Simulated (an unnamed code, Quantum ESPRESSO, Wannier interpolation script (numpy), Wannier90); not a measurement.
## FeNi: anisotropy of the anomalous Hall effect

The moments of FeNi are set along different axes. Does the Hall vector follow them, and does its size change?

Method: PBE, plane waves, spinors with spin–orbit coupling; Wannier interpolation on the unnamed code's states.

This is a report of a sequence of runs, with most program output left out.

### 1. Starting point

The structure is tetragonal, space group P4/mmm (No. 123). Conventional cell: a = 2.533 Å, b = 2.533 Å, c = 3.582 Å, α = 90.00°, β = 90.00°, γ = 90.00°. Nearest to Fe lie 8 Ni at 2.53 Å and 4 Fe at 2.53 Å. Nearest to Ni lie 8 Fe at 2.53 Å and 4 Ni at 2.53 Å. Farther neighbours are not listed.

The cell is taken from the Crystallography Open Database. 

### 2. SCF on spinors, the unnamed code

Anomalous and spin Hall currents need spin–orbit coupling here, so the states are spinors from the start. The run fixes the density and the energy scale for the windows of the Wannier step. With the coupling on, the direction of the moments lowers the symmetry and decides which components may be finite. A path through the zone is solved too, as a test for the model.

Starting order: parallel moments, majority spin along (0.00, 0.00, 1.00).

input.yaml reads:

```yaml
crystal:
  lattice:
    - [2.533, 0.0, 0.0]
    - [0.0, 2.533, 0.0]
    - [0.0, 0.0, 3.582]
  atoms:
    - { symbol: Fe, position: [0.0, 0.0, 0.0], spin: 2.8, spin_axis: [0.0, 0.0, 1.0] }
    - { symbol: Ni, position: [0.5, 0.5, 0.5], spin: 1.0, spin_axis: [0.0, 0.0, 1.0] }
kpoints:
  mp_grid: { grid: [8, 8, 6] }
  band_path:
    path:
      - [0.0, 0.0, 0.0]
      - [0.0, 0.5, 0.0]
      - [0.5, 0.5, 0.0]
      - [0.0, 0.0, 0.0]
      - [0.0, 0.0, 0.5]
      - [0.0, 0.5, 0.5]
    npoints: 15
scf:
  occupations: { method: fermi_dirac, width: 0.05 }
  n_extra_bands: 20
  max_iter: 120
hamiltonian:
  xc: pbe
  pseudopotentials: { kind: nc_fr }
magnetization:
  noncollinear: true
  spin_orbit: true
basis:
  ecutwfc: 1070.0
output:
  write_bands: true
  eigenvalues: true
checkpoint:
  write: ck
```

Run with:

```sh
> dft run input.yaml --threads 2 --pin off --max-ram 6144MiB --backend cpu --events-out ev --progress --plain --runs-dir out
```

Run time: 2.5 min. Hardware: 2 threads of Arm Neoverse N1, shared host; peak memory 0.61 GiB; 4.9 min of CPU time.

Read from the output:

- Fermi energy: 18.00 eV
- magnetization: 3.397 μB

The run ends ferromagnetic, in the typed pattern.

The cutoff lies under the one recommended for these potentials, to save time; total energies need not be converged at it.

### 3. The Wannier set

The dense sums are done on a tight-binding model made from this coarse mesh. The frozen window covers the Fermi energy, where the model has to be best; the outer window reaches high to give the trial orbitals states to project on.

Trial orbitals: Fe 4s, Fe 4p, Fe 3d, Ni 4s, Ni 4p and Ni 3d (36 spinor functions). The windows are counted from the Fermi energy of the run before: outer to 48.0 eV above it, frozen to 3.0 eV.

input.yaml, the sections that differ from step 2:

```yaml
kpoints:
  mp_grid: { grid: [8, 8, 6] }
checkpoint:
  read: ck
  post_process_only: true
output:
  wannier:
    kmesh: [5, 5, 4]
    projections:
      - { species: Fe, l: s, shell: 4 }
      - { species: Fe, l: p, shell: 4 }
      - { species: Fe, l: d, shell: 3 }
      - { species: Ni, l: s, shell: 4 }
      - { species: Ni, l: p, shell: 4 }
      - { species: Ni, l: d, shell: 3 }
    seedname: w
    disentanglement:
      window: [9.1, 66.0]
      frozen_window: [9.1, 21.0]
      conv_tol: 1.0e-07
      mix: 1.0
    minimise: true
    conv_tol: 1.0e-05
    max_iter: 1500
    write_tb: true
    ahc: { kmesh: [20, 20, 16], sigma_tolerance_s_per_cm: 10.0 }
# crystal, scf, hamiltonian, magnetization, basis: as in step 2
```

Run time: 6.6 min. Hardware: 2 threads; peak memory 1.2 GiB; 13 min of CPU time.

Numbers from this step:

- gauge-invariant spread: 19.83 Å²
- total spread: 25.31 Å²
- line searches of the spread: 68
- subspace iterations: 53
- mean miss of frozen states between mesh points: 0.006576 eV

The run warns that some states missed the solver's threshold; the test on the path below shows whether that reached the model.

### 4. Interpolation on dense meshes

The Berry curvature peaks sharply where spin–orbit coupling splits states near the Fermi energy, so the sum is repeated on finer meshes, and a temperature smooths the occupation step.

A script picks the subspace from the projections, lowers the spread by a short descent, and takes spin and orbital operators from the orthonormalised projections. Pairs of states closer than 0.02 eV are damped in the spin and orbital sums (the key broadening serves the optics alone). Meshes are rounded to multiples of the Wannier mesh, and the results are averaged over the point group, which imposes its zeros and equalities. The tops of the windows are set anew from the energies on the Wannier mesh. Vectors are given as (σ_yz, σ_zx, σ_xy). The axis is that of the majority spin, which the programs print as a positive magnetization (up less down electrons); the magnetic moment of electrons points against their spin, so papers that count along it give the other sign.

berry.in reads:

```
seed = w
model = projections
fermi_energy = 18.00445
temperature = 200
threads = 2
electrons = 18
moments = -0.000 -0.000 2.657  0.000 0.000 0.724
meshes = 20 20 16  45 45 36  70 70 56
reduce_mesh = true
outer_window = 9.1 64.36
frozen_window = 9.1 21.00
subspace_iterations = 15
spread_steps = 150
start = atomic
broadening = 0.2
plane = -0.5 -0.0 -0.5  1 0 0  0 0 1
plane_points = 61
node_window = 0.2
node_mesh = 14
tight_binding_limit = true
bands_file = bands.tsv
path = 0 0 0  0 0.5 0  0.5 0.5 0  0 0 0  0 0 0.5  0 0.5 0.5
check_window = 1.5
```

Run with:

```sh
> python berry.py berry.in
```

It took 2.9 min on 2 threads; peak memory 0.43 GiB.

Counting electrons on the dense mesh moves the Fermi energy by +62 meV from the typed one; the mesh and smearing of the self-consistent run and the miss of the model all enter. All sums of the script use the moved value.

The model follows the run's bands within 1.5 eV of the Fermi energy to 14 meV r.m.s. and 107 meV at worst, inside the 50 and 400 meV that were set as limits.

On the meshes from coarse to fine the Hall conductivity along the spin axis at 200 K reads -150, -165 and -153 S/cm. The last step changes it by about 8 %.

On the meshes from coarse to fine the spin Hall component z:xy at 200 K reads 101, 123 and 109 (hbar/e) S/cm. The last step changes it by about 14 %, so the sum is not converged.

T = 200 K, mesh [70, 70, 56]. The anomalous Hall conductivity, xy by shift of the Fermi energy, zero at the neutral filling:

shift of the Fermi energy (eV), anomalous Hall conductivity, xy (S/cm) and a bar from the least value:
```
    -1.50       -177 #########################
    -1.40        601 ##############################
    -1.30        358 ############################
    -1.20       -325 ########################
    -1.10      -2404 #########
    -1.00      -3733 
    -0.90      -2507 ########
    -0.80      -1710 ##############
    -0.65       -762 #####################
    -0.55       -799 ####################
    -0.45       -845 ####################
    -0.35       -532 ######################
    -0.25       -351 #######################
    -0.15       -211 ########################
    -0.05       -153 #########################
     0.00       -153 #########################
     0.05       -137 #########################
     0.15        -84 #########################
     0.25        -40 ##########################
     0.35        -40 ##########################
     0.45        110 ###########################
     0.55        204 ###########################
     0.65         19 ##########################
     0.80        386 #############################
     0.90        279 ############################
     1.00       -278 ########################
     1.10        244 ############################
     1.20        544 ##############################
     1.30        120 ###########################
     1.40       -121 #########################
     1.50         11 ##########################
```

T = 200 K, mesh [70, 70, 56]. The spin Hall conductivity, z:xy by shift of the Fermi energy, zero at the neutral filling:

shift of the Fermi energy (eV), spin Hall conductivity, z:xy ((hbar/e) S/cm) and a bar from the least value:
```
    -1.50       -324 
    -1.35        347 ##############
    -1.20        544 ##################
    -1.05       1088 ##############################
    -0.95        541 ##################
    -0.80        637 ####################
    -0.65        384 ###############
    -0.50        199 ###########
    -0.35        180 ###########
    -0.20        139 ##########
    -0.05        119 #########
     0.00        109 #########
     0.05        108 #########
     0.20         91 #########
     0.35         78 #########
     0.50        162 ##########
     0.65        301 #############
     0.80        405 ################
     0.95         41 ########
     1.05        -58 ######
     1.20        280 #############
     1.35        -41 ######
     1.50         35 ########
```

### 5. The state with spin–orbit coupling, the unnamed code

The moments are set along another axis, and the chain is run anew.

Starting order: parallel moments, majority spin along (1.00, 0.00, 0.00).

input.yaml, the sections that differ from step 3:

```yaml
crystal:
  lattice:
    - [2.533, 0.0, 0.0]
    - [0.0, 2.533, 0.0]
    - [0.0, 0.0, 3.582]
  atoms:
    - { symbol: Fe, position: [0.0, 0.0, 0.0], spin: 2.8, spin_axis: [1.0, 0.0, 0.0] }
    - { symbol: Ni, position: [0.5, 0.5, 0.5], spin: 1.0, spin_axis: [1.0, 0.0, 0.0] }
kpoints:
  mp_grid: { grid: [8, 8, 6] }
  band_path:
    path:
      - [0.0, 0.0, 0.0]
      - [0.0, 0.5, 0.0]
      - [0.5, 0.5, 0.0]
      - [0.0, 0.0, 0.0]
      - [0.0, 0.0, 0.5]
      - [0.0, 0.5, 0.5]
    npoints: 15
output:
  write_bands: true
  eigenvalues: true
checkpoint:
  write: ck
# scf, hamiltonian, magnetization, basis: as in step 3
```

Run with:

```sh
> dft run input.yaml --threads 2 --pin off --max-ram 6144MiB --backend cpu --events-out ev --progress --plain --runs-dir out
```

The job ended after 3.6 min (2 threads; peak memory 0.81 GiB).

This step gave:

- Fermi energy: 18.00 eV
- magnetization: 3.396 μB

The run ends ferromagnetic, in the typed pattern.

### 6. Wannier functions

The Wannier step is made anew for this run.

Trial orbitals: Fe 4s, Fe 4p, Fe 3d, Ni 4s, Ni 4p and Ni 3d (36 spinor functions). The windows are counted from the Fermi energy of the run before: outer to 48.0 eV above it, frozen to 3.0 eV.

input.yaml, the sections that differ from step 5:

```yaml
kpoints:
  mp_grid: { grid: [8, 8, 6] }
checkpoint:
  read: ck
  post_process_only: true
output:
  wannier:
    kmesh: [5, 5, 4]
    projections:
      - { species: Fe, l: s, shell: 4 }
      - { species: Fe, l: p, shell: 4 }
      - { species: Fe, l: d, shell: 3 }
      - { species: Ni, l: s, shell: 4 }
      - { species: Ni, l: p, shell: 4 }
      - { species: Ni, l: d, shell: 3 }
    seedname: w
    disentanglement: { window: [9.1, 66.0], frozen_window: [9.1, 21.0] }
# crystal, scf, hamiltonian, magnetization, basis: as in step 5
```

It took 4.8 min on 2 threads; peak memory 1.2 GiB.

The run warns that some states missed the solver's threshold; the test on the path below shows whether that reached the model.

The run wrote the overlaps, projections and energies for the next step.

### 7. Interpolation on dense meshes

The script again builds its own model from the overlaps and sums it.

berry.in reads:

```
seed = w
model = projections
fermi_energy = 18.00474
temperature = 200
threads = 2
electrons = 18
moments = 2.656 0.000 0.000  0.724 -0.000 0.000
meshes = 15 15 12  30 30 24  50 50 40
reduce_mesh = true
outer_window = 9.1 64.26
frozen_window = 9.1 21.00
subspace_iterations = 15
spread_steps = 150
start = atomic
broadening = 0.05
plane = -0.5 -0.0 -0.5  1 0 0  0 0 1
plane_points = 61
node_window = 0.2
node_mesh = 14
tight_binding_limit = true
bands_file = bands.tsv
path = 0 0 0  0 0.5 0  0.5 0.5 0  0 0 0  0 0 0.5  0 0.5 0.5
check_window = 1.5
```

Run with:

```sh
> python berry.py berry.in
```

The job ended after 2.3 min (2 threads; peak memory 0.43 GiB; 4 min of CPU time).

Counting electrons on the dense mesh moves the Fermi energy by +67 meV from the typed one; the mesh and smearing of the self-consistent run and the miss of the model all enter. All sums of the script use the moved value.

The model follows the run's bands within 1.5 eV of the Fermi energy to 14 meV r.m.s. and 99 meV at worst, inside the 50 and 400 meV that were set as limits.

On the meshes from coarse to fine the Hall conductivity along the spin axis at 200 K reads -126, -323 and -385 S/cm. The last step changes it by about 16 %, so the sum is not converged.

On the meshes from coarse to fine the spin Hall component x:yz at 200 K reads -24, 67 and 68 (hbar/e) S/cm. The last step changes it by about 2 %.

T = 200 K, mesh [50, 50, 40]. Table of anomalous Hall conductivity, yz by shift of the Fermi energy, zero at the neutral filling:

```tsv
shift of the Fermi energy (eV)	anomalous Hall conductivity, yz (S/cm)
-1.50	966
-1.40	428
-1.35	-64.9
-1.25	-783
-1.20	-617
-1.10	-629
-1.00	-1389
-0.95	-1216
-0.85	-312
-0.75	-20.7
-0.70	-161
-0.60	26.4
-0.55	-64.5
-0.45	-216
-0.35	-391
-0.30	-361
-0.20	-403
-0.10	-393
-0.05	-321
0.00	-386
0.05	-218
0.10	-114
0.20	-270
0.30	-270
0.35	-239
0.45	-516
0.55	-414
0.60	-356
0.70	-496
0.75	-594
0.85	-794
0.95	-237
1.00	-198
1.10	208
1.20	392
1.25	285
1.35	-75.5
1.40	-148
1.50	142
```

T = 200 K, mesh [50, 50, 40]. The spin Hall conductivity, x:yz by shift of the Fermi energy, zero at the neutral filling:

```tsv
shift of the Fermi energy (eV)	spin Hall conductivity, x:yz ((hbar/e) S/cm)
-1.50	151
-1.40	145
-1.35	170
-1.25	356
-1.20	557
-1.10	1067
-1.00	961
-0.95	975
-0.85	1052
-0.75	852
-0.70	626
-0.60	454
-0.55	391
-0.45	311
-0.35	206
-0.30	176
-0.20	121
-0.10	83.2
-0.05	74.4
0.00	68.5
0.05	60.8
0.10	59.6
0.20	51.5
0.30	47.7
0.35	41.9
0.45	-60.5
0.55	-54.9
0.60	4.9
0.70	27
0.75	42.1
0.85	-152
0.95	-71.3
1.00	-29.6
1.10	156
1.20	228
1.25	229
1.35	86.7
1.40	63.9
1.50	256
```

### 8. The runs together

```tsv
run	Hall conductivity along the spin axis (S/cm)	miss along the path near the Fermi energy, r.m.s. (eV)	Hall vector (S/cm)	core-minutes
spin along (0.00, 0.00, 1.00)	-153	0.0143	(0, 0, -153)	24
spin along (1.00, 0.00, 0.00)	-386	0.0144	(-386, 0, 0)	21
```

### 9. Results

| Quantity | Value |
| --- | --- |
| Hall conductivity along the spin axis, spin along (0.00, 0.00, 1.00) | -153 S/cm |
| Hall conductivity along the spin axis, spin along (1.00, 0.00, 0.00) | -386 S/cm, in doubt |

**Reading.** The part along the spin axis is -153 and -386 S/cm for the axes in turn, a spread of 60 % of the largest, against a last mesh step of up to 63 S/cm. In doubt for spin along (0.00, 0.00, 1.00): the spin Hall value (not converged in the mesh; on the coarsest mesh the averaging over the point group removed a part that isn't small against it). In doubt for spin along (1.00, 0.00, 0.00): the Hall value (not converged in the mesh) and the spin Hall value (the coarsest mesh lies far off, so two meshes alone agree; on the coarsest mesh the averaging over the point group removed a part that isn't small against it). Some of the Wannier steps also ran the program's own minimisation, which adds to their cost and isn't used in the sums. The free energy is lowest for spin along (0.00, 0.00, 1.00), by 0.100 meV a cell; on these meshes that difference is a rough guide at best. Only the intrinsic part is computed; wherever there are carriers, scattering adds side-jump and skew parts of either sign. The typed magnetic state was kept; it was not shown to be the lowest, and a real sample may order otherwise.

[Logs and program files are shortened in this print: banners, set-up blocks, solver, clock and traceback lines can be left out without a mark of their own.]

[Logs are printed without paths, hosts, clocks, repeated set-up lines and the standing remarks that a program may print on its own settings, such as how far it seeks lower states.]

[Hosts, paths, dates, database ids (printed as entryN), source tags and the programs' standing remarks are cut or masked in the printed files.]

[Where a cell is said to come from a database of computed structures, the database is the Materials Project.]

[Lattice constants of own cells that a recipe calls measured were typed without a cited source.]

[This study's Quantum ESPRESSO runs used version 7.5.]
